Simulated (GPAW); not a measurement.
A computed O K-edge spectrum of one site in a crystal of Al, O and W, with its zero at a photon energy of about 525.9 eV (raw 534.8 eV, less 8.8 eV of added terms; LDA puts this hole about 4 eV below PBE, itself good to a few eV). Method: GPAW, LDA, excited-electron core hole (neutral cell) in a small cell, dipole transitions, broadening that rises with energy, without spin-orbit coupling.

Energy from the lowest empty level; intensity scaled to a mean of 1 over the first 20 eV:

| E (eV) | intensity |
| --- | --- |
| -2.0 | 0.00 |
| -1.5 | 0.00 |
| -1.0 | 0.01 |
| -0.5 | 0.12 |
| 0.0 | 0.61 |
| 0.5 | 0.96 |
| 1.0 | 0.63 |
| 1.5 | 0.52 |
| 2.0 | 0.50 |
| 2.5 | 0.28 |
| 3.0 | 0.16 |
| 3.5 | 0.62 |
| 4.0 | 2.06 |
| 4.5 | 2.11 |
| 5.0 | 1.05 |
| 5.5 | 0.83 |
| 6.0 | 0.89 |
| 6.5 | 1.03 |
| 7.0 | 1.19 |
| 7.5 | 1.30 |
| 8.0 | 1.49 |
| 8.5 | 1.81 |
| 9.0 | 2.01 |
| 9.5 | 1.94 |
| 10.0 | 1.86 |
| 10.5 | 2.01 |
| 11.0 | 2.14 |
| 11.5 | 1.96 |
| 12.0 | 1.52 |
| 12.5 | 1.06 |
| 13.0 | 0.78 |
| 13.5 | 0.64 |
| 14.0 | 0.59 |
| 14.5 | 0.55 |
| 15.0 | 0.50 |
| 15.5 | 0.45 |
| 16.0 | 0.41 |
| 16.5 | 0.40 |
| 17.0 | 0.40 |
| 17.5 | 0.44 |
| 18.0 | 0.48 |
| 18.5 | 0.53 |
| 19.0 | 0.57 |
| 19.5 | 0.59 |
| 20.0 | 0.59 |
| 20.5 | 0.59 |
| 21.0 | 0.58 |
| 21.5 | 0.57 |
| 22.0 | 0.56 |
| 22.5 | 0.54 |
| 23.0 | 0.52 |
| 23.5 | 0.50 |
| 24.0 | 0.49 |
| 24.5 | 0.49 |
| 25.0 | 0.50 |
| 25.5 | 0.52 |
| 26.0 | 0.54 |
| 26.5 | 0.56 |
| 27.0 | 0.58 |
| 27.5 | 0.60 |
| 28.0 | 0.64 |
| 28.5 | 0.69 |
| 29.0 | 0.76 |
| 29.5 | 0.85 |
| 30.0 | 0.96 |
| 30.5 | 1.07 |
| 31.0 | 1.18 |
| 31.5 | 1.27 |
| 32.0 | 1.34 |

**Question.** What surroundings does the absorber have?

A K edge sees empty p states; the first features are O p mixed into the empty d states of the W neighbours, and the broad ones above probably into the cations' higher empty bands. It is atom 3 of AlWO4 (Cmmm), with 1 Al at 1.89 Å and 2 W at 2.01 Å (distorted trigonal planar, site symmetry m2m). Its main maxima below 24 eV lie at 0.5 eV (0.96), 4.3 eV (2.39), 9.1 eV (2.01), 11.0 eV (2.14) and 20.0 eV (0.59). A near-edge spectrum doesn't fix the structure by itself; it is matched against candidates. The primitive cell holds an odd number of electrons, so a spin-paired run has to come out metallic; that is right for a metal, but some such compounds are magnetic or distorted insulators. The crystal has 2 inequivalent O sites and not all are shown here, while a measurement adds them all. The holes are only 5.4 Å apart, so the shape is probably not converged with cell size; no larger cell was run here. The mesh is coarse (0.30 Å⁻¹ between points), so small maxima may be mesh ripples. The structure is a computed Materials Project entry and may be a hypothetical form.

Measured cost of the runs behind these results (GPAW, LDA, AlWO4, cutoff 500 eV), all on 2 MPI ranks of Arm Neoverse V2, shared host:

| run | atoms | k-mesh | spectrum's k-mesh | empty bands | core hole | wall time |
| --- | --- | --- | --- | --- | --- | --- |
| SCF | 6 | 6×6×9 | – | – | – | 23 s |
| core-level spectrum | 12 | 4×4×4 | 5×5×5 | 84 | XCH | 2.3 min |

[Hosts, paths, dates, database ids (printed as entryN), source tags and the programs' standing remarks are cut or masked in the printed files.]

[Lists of maxima count a maximum above −3 eV only where it reaches 4 % of the highest in the window and stands out from its surroundings by 2 % of it (1.5 % where it reaches 55 %); shoulders and weaker maxima are passed over, and of the rest the first, up to two pre-edge ones and the few strongest are named.]
